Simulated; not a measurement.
## Angle-resolved view of the (100) face of ScSi2 (12-atom slab)

Wanted: the bands by layer, the work function or ionisation potential, and valence spectra of the (100) face of ScSi2 (12-atom slab).

Calculated with an electronic-structure code; DFT, PBEsol, plane-wave PAW, default files, scalar-relativistic.

Report form: the programs' logs are mostly left out.

### Step 1. Starting point

The structure is hexagonal, space group P6/mmm (No. 191). The conventional cell has a = 3.660 Å, b = 3.660 Å, c = 3.870 Å, α = 90.00°, β = 90.00°, γ = 120.00°. Sc has 12 Si at 2.87 Å nearest. Nearest to Si lie 3 Si at 2.11 Å and 6 Sc at 2.87 Å. Farther neighbours are not listed.

### Step 2. The crystal that the slab is cut from

The crystal itself, as given and without relaxation, is the reference for what the surface changes.

File input.yaml:

```yaml
crystal:
  lattice:
    - [3.66, 0.0, 0.0]
    - [-1.83, 3.1696529779, 0.0]
    - [0.0, 0.0, 3.87]
  atoms:
    - { symbol: Sc, position: [0.0, 0.0, 0.0] }
    - { symbol: Si, position: [0.6666666667, 0.3333333333, 0.5] }
    - { symbol: Si, position: [0.3333333333, 0.6666666667, 0.5] }
kpoints:
  mp_grid: { grid: [6, 6, 6] }
scf:
  occupations: { method: fermi_dirac, width: 0.05 }
  n_extra_bands: 4
hamiltonian:
  xc: pbesol
  pseudopotentials: { kind: paw }
output:
  forces: true
  stress: true
```

Launch:

```sh
$ dft run input.yaml --threads 4 --pin off --max-ram 8192MiB --backend cpu --events-out ev --progress --plain --runs-dir out
```

Wall time 0.99 s (4 threads of AMD EPYC 9B45 (Zen 5), shared host); peak memory 0.39 GiB; 1.3 s of CPU time.

This step gave:

```yaml
free_energy: -3354.9818 eV
energy_at_zero_smearing: -3354.9745 eV
smearing_term_ts: 0.01443 eV
fermi_energy: 12.66 eV
symmetry_operations: 24
pressure: 21.62 GPa
```

At this lattice the functional leaves a pressure of 21.6 GPa, which widens the bands against the functional's own equilibrium.

The run ends at a pressure of 21.62 GPa.

### Step 3. Relaxing the atoms

System of this step: ScSi2. The cell holds 12 atoms: 8 Si and 4 Sc. Cell: a = 3.660 Å, b = 3.870 Å, c = 25.622 Å, α = 90.0°, β = 90.0°, γ = 90.0°. It derives from ScSi2. How the cell was made: stoichiometric; both faces alike. Regions: L1, 1 atom (1 Si); L2, 1 atom (1 Sc); L3, 1 atom (1 Si); mid, 4 atoms (2 Sc and 2 Si); rest, 5 atoms (4 Si and 1 Sc). Vacuum lies along c.

Levels and vacuum steps follow bond lengths, so the atoms are relaxed first. 4 atoms are held to stand for the bulk.

File input.yaml:

```yaml
crystal:
  lattice:
    - [3.66, 0.0, 0.0]
    - [0.0, 3.87, 0.0]
    - [0.0, 0.0, 25.6220609189]
  atoms:
    - { symbol: Si, position: [0.5, 0.5, 0.726797933] }
    - { symbol: Sc, position: [0.0, 0.0, 0.685561945] }
    - { symbol: Si, position: [0.5, 0.5, 0.644325957] }
    - { symbol: Si, position: [0.0, 0.5, 0.60308997] }
    - { symbol: Sc, position: [0.5, 0.0, 0.561853982] }
    - { symbol: Si, position: [0.0, 0.5, 0.520617994] }
    - { symbol: Si, position: [0.5, 0.5, 0.479382006] }
    - { symbol: Sc, position: [0.0, 0.0, 0.438146018] }
    - { symbol: Si, position: [0.5, 0.5, 0.39691003] }
    - { symbol: Si, position: [0.0, 0.5, 0.355674043] }
    - { symbol: Sc, position: [0.5, 0.0, 0.314438055] }
    - { symbol: Si, position: [0.0, 0.5, 0.273202067] }
kpoints:
  mp_grid: { grid: [8, 8, 1] }
scf:
  occupations: { method: fermi_dirac, width: 0.05 }
  n_extra_bands: 11
hamiltonian:
  xc: pbesol
  pseudopotentials: { kind: paw }
output:
  forces: true
  write_potential: true
  volumetric_format: []
relax:
  f_tol: 0.03
  max_steps: 45
  constraints: [{ sites: [4, 5, 6, 7] }]
```

Run time: 14 s. Hardware: 4 threads; peak memory 1.1 GiB; 54 s of CPU time.

Step by step:

```csv
step,energy less that of the first step (eV),largest force component (eV/Å)
1,0.0000,2.6719
2,-0.9405,1.2727
3,-1.5182,0.5236
4,-1.7349,0.1445
5,-1.7464,0.0601
6,-1.7468,0.0072
```

The run keeps the 8 symmetry operations that it works with, so distortions that break them were not tested.

The atoms that moved most (Å):

```csv
atom,dx,dy,dz,length
Si12,0.000,0.000,-0.635,0.635
Si1,0.000,0.000,0.635,0.635
Si3,0.000,0.000,0.482,0.482
Si10,0.000,0.000,-0.482,0.482
Sc11,0.000,0.000,-0.325,0.325
Sc2,0.000,0.000,0.325,0.325
Si9,0.000,0.000,-0.174,0.174
Si4,0.000,0.000,0.174,0.174
```

The relaxed structure:

```cif
data_structure
_symmetry_space_group_name_H-M 'P 1'
_symmetry_Int_Tables_number 1
_cell_length_a 3.6600
_cell_length_b 3.8700
_cell_length_c 25.6221
_cell_angle_alpha 90.000
_cell_angle_beta 90.000
_cell_angle_gamma 90.000
_cell_volume 362.92
loop_
_atom_site_label
_atom_site_type_symbol
_atom_site_fract_x
_atom_site_fract_y
_atom_site_fract_z
_atom_site_occupancy
Si1 Si 0.50000 0.50000 0.75160 1
Sc2 Sc 0.00000 0.00000 0.69824 1
Si3 Si 0.50000 0.50000 0.66315 1
Si4 Si 0.00000 0.50000 0.60988 1
Sc5 Sc 0.50000 0.00000 0.56185 1
Si6 Si 0.00000 0.50000 0.52062 1
Si7 Si 0.50000 0.50000 0.47938 1
Sc8 Sc 0.00000 0.00000 0.43815 1
Si9 Si 0.50000 0.50000 0.39012 1
Si10 Si 0.00000 0.50000 0.33685 1
Sc11 Sc 0.50000 0.00000 0.30176 1
Si12 Si 0.00000 0.50000 0.24840 1
```

Numbers from this step:

```
free energy               : -13420.5322 eV
energy at zero smearing   : -13420.5023 eV
smearing term TS          : 0.05984 eV
Fermi energy              : 3.995 eV
symmetry operations       : 8
work function, upper face : 4.579 eV
work function, lower face : 4.579 eV
```

Moves this large partly reflect the lattice, which isn't this functional's own: the parent crystal stands at 21.6 GPa.

### Step 4. Layer-resolved bands, DOS and potential

This is the main run. States are solved along the surface zone's path and weighed by where they lie along the normal, since photoemission sees the top layers.

File input.yaml:

```yaml
crystal:
  lattice:
    - [3.66, 0.0, 0.0]
    - [0.0, 3.87, 0.0]
    - [0.0, 0.0, 25.6220609189]
  atoms:
    - { symbol: Si, position: [0.5, 0.5, 0.7515955527] }
    - { symbol: Sc, position: [0.0, 0.0, 0.698235351] }
    - { symbol: Si, position: [0.5, 0.5, 0.6631501256] }
    - { symbol: Si, position: [0.0, 0.5, 0.6098806644] }
    - { symbol: Sc, position: [0.5, 0.0, 0.561853982] }
    - { symbol: Si, position: [0.0, 0.5, 0.520617994] }
    - { symbol: Si, position: [0.5, 0.5, 0.479382006] }
    - { symbol: Sc, position: [0.0, 0.0, 0.438146018] }
    - { symbol: Si, position: [0.5, 0.5, 0.3901193356] }
    - { symbol: Si, position: [0.0, 0.5, 0.3368498744] }
    - { symbol: Sc, position: [0.5, 0.0, 0.301764649] }
    - { symbol: Si, position: [0.0, 0.5, 0.2484044473] }
kpoints:
  mp_grid: { grid: [10, 10, 1] }
scf:
  occupations: { method: fermi_dirac, width: 0.05 }
  n_extra_bands: 13
hamiltonian:
  xc: pbesol
  pseudopotentials: { kind: paw }
output:
  forces: true
  write_potential: true
  volumetric_format: []
  efg: { contact_densities: true }
  dos:
    projected: true
    de: 0.05
    e_range: [-30, 12]
    method: { smearing: { sigma: 0.15, scheme: gaussian } }
  eigenstates:
    kpoints:
      - [0.5, 0.0, 0.0]
      - [0.45, 0.0, 0.0]
      - [0.4, 0.0, 0.0]
      - [0.35, 0.0, 0.0]
      - [0.3, 0.0, 0.0]
      - [0.25, 0.0, 0.0]
      # [... 28 more points ...]
      - [0.5, 0.125, 0.0]
      - [0.5, 0.0625, 0.0]
    e_range: [-8.0, 4.0]
    unfold:
      supercell_matrix: [[1, 0, 0], [0, 1, 0], [0, 0, 1]]
      layers:
        axis: 3
        edges: [0.092289, 0.363484, 0.384919, 0.615081, 0.636514, 0.90771]
```

It took 8.2 s on 4 threads; peak memory 1.3 GiB; 31 s of CPU time.

Numbers from this step:

- free energy: -13420.5275 eV
- energy at zero smearing: -13420.5006 eV
- smearing term TS: 0.05379 eV
- Fermi energy: 4.008 eV
- zero of energy: Fermi level
- share of occupied states in no projected shell: 0.0116 of the occupied states in the window
- DOS at the Fermi level: 6.466 states/eV/cell
- work function, upper face: 4.565 eV
- work function, lower face: 4.565 eV

A(k,E), total over k along the path and E. Zero: Fermi level.

Values in eV⁻¹, 12 rows by 16 columns, each cell a mean:
```
3.6 5.2 5.0 7.1 9.5 5.8 5.1 4.1 3.3 3.8 4.0 4.4 4.5 4.5 4.0 4.2
2.9 3.3 5.3 5.2 5.2 5.2 4.4 5.2 5.0 3.7 2.7 2.1 1.9 0.8 3.1 3.2
3.6 2.2 2.9 3.3 2.0 3.4 4.2 2.7 3.5 3.0 0.8 0.7 0.9 2.6 3.5 3.5
2.6 3.1 3.1 3.1 2.7 2.8 2.0 2.9 2.4 2.8 3.0 0.6 0.5 2.0 0.7 2.2
2.9 3.4 3.2 1.9 2.4 2.1 2.1 2.3 2.2 1.5 2.6 4.4 3.5 0.9 2.4 2.9
4.7 4.5 3.0 3.1 4.9 3.9 4.7 4.1 3.4 3.4 4.0 4.4 4.2 6.6 5.8 4.9
2.5 2.1 2.7 3.6 3.3 3.4 1.9 2.1 2.7 2.0 1.5 2.4 4.2 3.4 3.7 2.6
0.3 0.3 0.7 1.8 1.6 2.3 2.6 1.5 1.4 2.0 1.7 2.0 2.5 1.6 0.3 0.3
0.5 1.2 1.3 1.0 0.3 0.7 2.1 2.4 2.6 3.3 2.9 2.5 2.0 1.3 0.5 0.3
2.0 1.1 2.0 1.4 1.1 1.1 1.3 1.4 1.5 1.9 3.7 2.1 1.0 1.4 2.0 2.2
1.1 2.1 1.2 0.2 0.2 0.2 0.7 2.2 2.2 2.1 0.7 1.6 2.1 2.2 1.9 1.2
1.4 0.9 1.1 1.1 1.1 1.1 0.7 0.3 0.3 0.4 1.0 0.7 0.1 0.2 0.6 1.3
```
Columns: k along the path (Å⁻¹) from 0 to 3.34 (not evenly spaced); rows upwards: E (eV) from -7.7 to 1.61.

A(k,E), top over k along the path and E. Zero: Fermi level.

Ten even steps from '_' (0.02 eV⁻¹) to '@' (2.84 eV⁻¹), each cell a mean:
```
......::==++==++++%%@@%%----====**--========--::::--++********==----==--..
**++++**++==--==****##++++++++**--::......::::--==--..........--==..::++**
..::--..::====--++##**%%==--++==**==--====--::....______________..==++::..
----::----==**##++++**--==**::::--++**==..::::::::::::::::::..____==--==--
----::....::::==++::..--++----::....::::++::..______________..::++--..::--
__......----==++--..__..::::--------------++++--______________----......__
::::::::..----..::++++==--..____..........::--++==__________----______..::
::::::------::....__......--......____________::**%%--::::++--______::::::
++++++====--..____________..::__..------::........--%%%%**--..____::::++++
----==--==------::::--..__..--++--::....::::..::------**@@@@##**++****----
----::==--......::--==**++++++++++****++====++++++++++--..::++%%@@++==----
::----::::----------::::--..::----....::--............::----++==--====--::
....____________::::::::::==..____......----________::------..________....
______________::..________....____________::..____......__________________
____________....____________....____________::--::..______________________
______....__..________________::::::::::::::::--::....____________________
__....__________________........::........::--::::..........::::::......__
......____......__________________........____..::::________________......
______..::::______________________________________..------::..____________
____..::..______________________..............__________....::------....__
------..____....................______________....________________..::----
__________________________________________________..______________________
```
Columns: k along the path (Å⁻¹) from 0 to 3.34 (not evenly spaced); rows upwards: E (eV) from -7.7 to 1.61.

A(k,E), middle over k along the path and E. Zero: Fermi level.

Ten even steps from '0' (0.03 eV⁻¹) to '9' (5.29 eV⁻¹), each cell a mean:
```
1113244678962123422223222355554444531
4448933566999644431123345321111221144
1232365324343353345664211110000001311
1211223221002522344312333333332001121
4211012110001233111142000000001332124
0211212410001234555422200000000001210
2222121111011101111111120000000000012
1112323353221221100000011100000000321
0011111003322210122211110010000003000
3333322222311122100011112211111241123
5444211112342223233222222232014522665
2222344444312001211110112212332137322
1000000011241200011122000022111450011
0000000102336443333101100112455200000
0000001011000211101220122112210000000
0001100020000111222234111242110000000
1110000310011131211112532423333332211
2210013111100002011110145210000001222
0001230000000000200001210111110000000
0001100000000000133332100000000110000
1110001110001110000000011000000000011
0000110000000000000000000110000000000
```
Columns: k along the path (Å⁻¹) from 0 to 3.34 (not evenly spaced); rows upwards: E (eV) from -7.7 to 1.61.

Peaks of A(k,E) at the labelled points: for each region the eleven nearest the zero at most, each over 6 % of that point's highest, and the highest may be left out; weight and spread sum the levels within three half widths or 0.3 eV, so near peaks share levels. Peaks of the spectral function, the first 40 of 111 rows:

```csv
point,weight on,E (eV),A (1/eV),weight near the peak,rms spread of levels (eV)
X,total,-5.66,6.406,2,0
X,total,-3.44,6.619,2,0
X,total,-2.66,12.81,4,0.014
X,total,-2.02,6.901,2,0
X,total,-1.32,6.724,2,0
X,total,-0.32,7.192,2,0
X,total,-0.02,7.18,2,0
X,total,0.9,9.108,4,0.068
X,total,0.98,9.089,4,0.068
X,top,-7,2.156,0.676,0
X,top,-5.66,1.313,0.408,0
X,top,-3.44,1.964,0.6,0
X,top,-2.64,2.584,0.776,0.006
X,top,-2.02,3.029,0.914,0
X,top,-1.32,1.693,0.498,0
X,top,-0.32,1.222,0.304,0
X,top,-0.02,2.202,0.648,0
X,top,1,2.718,1.13,0.068
X,middle,-7,1.232,0.38,0
X,middle,-5.66,3.569,1.12,0
X,middle,-3.44,2.475,0.737,0
X,middle,-2.66,7.102,2.233,0.01
X,middle,-2.02,0.539,0.084,0
X,middle,-1.32,3.063,0.925,0
X,middle,-0.32,3.994,1.168,0
X,middle,-0.02,2.369,0.601,0
X,middle,0.9,3.871,1.579,0.067
Γ,total,-3.36,4.148,2,0.141
Γ,total,-3.08,4.575,3,0.226
Γ,total,-2.76,7.285,4,0.125
Γ,total,-2.54,7.646,4,0.125
Γ,total,-2.14,4.083,1,0
Γ,total,-1.66,3.84,1,0
Γ,total,-1.18,6.087,2,0.033
Γ,total,0.1,6.872,2,0.008
Γ,total,0.8,10.22,6,0.172
Γ,total,1.08,11.94,6,0.18
Γ,total,1.62,14.54,7,0.114
Γ,top,-7.28,0.868,0.271,0
Γ,top,-5.62,0.773,0.238,0
```

The DOS has structure finer than the step of the table below, so its rows give means over 2 eV, whole bins alone (the curve runs from -30.0 to 1.32 eV). Peaks (eV: height): total -28.3: 80.1, -2.8: 10.5; Si 3p -5.6: 3.59, -4.8: 3.86, -2.8: 6.87, 0.1: 2.94; Sc 3d -2.8: 2.08, -1.5: 2.50, -0.8: 2.94, 1.1: 6.14; Si 3s -11.1: 1.98, -10.5: 1.74, -9.5: 1.50, -8.2: 1.86; Sc 4s -11.4: 0.269, -5.6: 0.237, -4.9: 0.270, -3.5: 0.215.

* holds the states left over by the projection beside any projected weight of its own. Table of DOS by E, zero at the Fermi level; means over each step; values in states/eV/cell:

```csv
E (eV),total,Si 3p,Sc 3d,Si 3s,Sc 4s,Sc 4p*,Sc 3p
-28,12.0,0.125,0.00439,0.0177,0.00617,0,11.8
-26,0,0,0,0,0,0,0
-24,0,0,0,0,0,0,0
-22,0,0,0,0,0,0,0
-20,0,0,0,0,0,0,0
-18,0,0,0,0,0,0,0
-16,0,0,0,0,0,0,0
-14,0.0301,0.00190,2.7e-4,0.0190,0.00881,1.4e-4,0
-12,1.61,0.292,0.0522,1.05,0.196,0.0213,0
-10,1.99,0.584,0.142,1.16,0.0775,0.0249,0
-8,2.20,0.914,0.160,1.05,0.0526,0.0225,0
-6,3.24,2.10,0.260,0.716,0.139,0.0335,0
-4,4.38,3.13,0.620,0.366,0.175,0.0909,0
-2,6.03,3.45,1.81,0.460,0.110,0.202,0
0,6.15,2.24,2.94,0.442,0.143,0.390,0
```

Sums over each group's atoms; a table of it gives point samples, which can step over narrow peaks. DOS of the group against E, zero at the Fermi level; 7 of 17 lines; values in states/eV:

```csv
E (eV),other layers: Si 3p,middle: Si 3p,middle: Sc 3d,other layers: Si 3s,layer 1: Si 3p,layer 3: Si 3p,layer 2: Sc 3d
-29,0,0,0,0,0,0,0
-28,0.0710,0.0366,0.00274,0.00900,0.0127,0.0270,0.00144
-27,0,0,0,0,0,0,0
-26,0,0,0,0,0,0,0
-25,0,0,0,0,0,0,0
-24,0,0,0,0,0,0,0
-23,0,0,0,0,0,0,0
-22,0,0,0,0,0,0,0
-21,0,0,0,0,0,0,0
-20,0,0,0,0,0,0,0
-19,0,0,0,0,0,0,0
-18,0,0,0,0,0,0,0
-17,0,0,0,0,0,0,0
-16,0,0,0,0,0,0,0
-15,0,0,0,0,0,0,0
-14,0,0,0,0,0,0,0
-13,0.0163,0.0134,0.00429,0.0727,8.8e-4,0.00363,2.5e-4
-12,0.0817,0.147,0.0347,0.378,0.00825,0.0187,0.00352
-11,0.324,0.242,0.114,0.999,0.0359,0.0559,0.0220
-10,0.162,0.0708,0.0441,0.312,0.0168,0.0287,0.0161
-9,0.364,0.283,0.0807,0.529,0.0338,0.121,0.0298
-8,0.312,0.320,0.0760,0.756,0.0324,0.245,0.0647
-7,0.819,0.264,0.0947,0.466,0.0169,0.274,0.0743
-6,0.825,0.928,0.145,0.327,0.0214,0.211,0.0432
-5,1.39,1.10,0.205,0.202,0.0543,0.374,0.0723
-4,0.848,0.797,0.190,0.0825,0.0567,0.253,0.0605
-3,3.19,0.964,0.929,0.547,0.838,0.860,0.372
-2,1.24,0.398,0.718,0.125,0.593,0.248,0.373
-1,1.22,0.230,1.04,0.123,0.653,0.164,0.715
0,1.31,0.473,1.21,0.315,0.594,0.192,0.679
1,1.11,0.328,2.80,0.259,0.542,0.195,1.48
```

Simulated valence spectra by photon energy, shown to 13 eV, since a deeper line would dwarf them at some energies; the 100 % can be that line's tail at the edge; this run's widths, added to any smearing of the DOS itself: Gaussian 0.1 eV, Lorentzian 0.05 eV plus 0.03 an eV of depth. The intensity by binding energy, zero at the Fermi level; values in % of the maximum within 13 eV:

```csv
binding energy (eV),21.2 eV,100 eV,1486.7 eV,5414.7 eV,5950 eV
-1.0,0.755,0.824,1.09,1.02,0.988
-0.5,1.53,1.55,1.57,1.45,1.41
0.0,40.5,36.1,24.2,24.2,23.8
0.5,64.1,57.9,32.5,25.0,24.2
1.0,91.2,83.7,39.1,28.1,27.2
1.5,77.8,75.3,42.1,32.6,31.7
2.0,55.9,59.6,37.4,29.2,28.2
2.5,65.9,82.8,71.3,63.9,62.2
3.0,62.6,83.8,91.4,88.4,86.4
3.5,34.2,39.2,49.7,49.4,48.4
4.0,14.2,14.9,24.1,23.3,22.7
4.5,13.4,14.2,27.2,26.8,26.2
5.0,14.7,16.7,36.5,39.7,39.0
5.5,14.7,20.2,51.0,60.0,59.1
6.0,10.9,16.4,42.6,51.6,50.9
6.5,10.1,18.9,44.9,55.7,55.1
7.0,11.8,22.9,54.6,69.9,69.2
7.5,5.35,10.1,28.4,38.0,37.7
8.0,10.4,20.2,55.4,76.2,75.6
8.5,10.4,21.6,66.9,94.1,93.5
9.0,7.93,15.1,51.0,73.4,73.1
9.5,8.59,14.9,51.8,75.8,75.5
10.0,5.05,8.02,36.0,54.8,54.7
10.5,6.17,9.03,53.7,85.7,85.6
11.0,5.10,9.51,60.8,98.0,98.0
11.5,-,6.73,50.1,82.8,82.9
12.0,-,3.56,35.3,60.5,60.7
12.5,-,1.90,24.7,43.6,43.8
```

[end of part 1 of 2]

[Logs are printed without paths, hosts, clocks, repeated set-up lines and the standing remarks that a program may print on its own settings, such as how far it seeks lower states.]

[Hosts, paths, dates, database ids (printed as entryN), source tags and the programs' standing remarks are cut or masked in the printed files.]

[Maps of the electrostatic potential energy from the program leave out the sawtooth potential of an applied field or a dipole correction, so their vacuum need not be flat; work functions include it.]
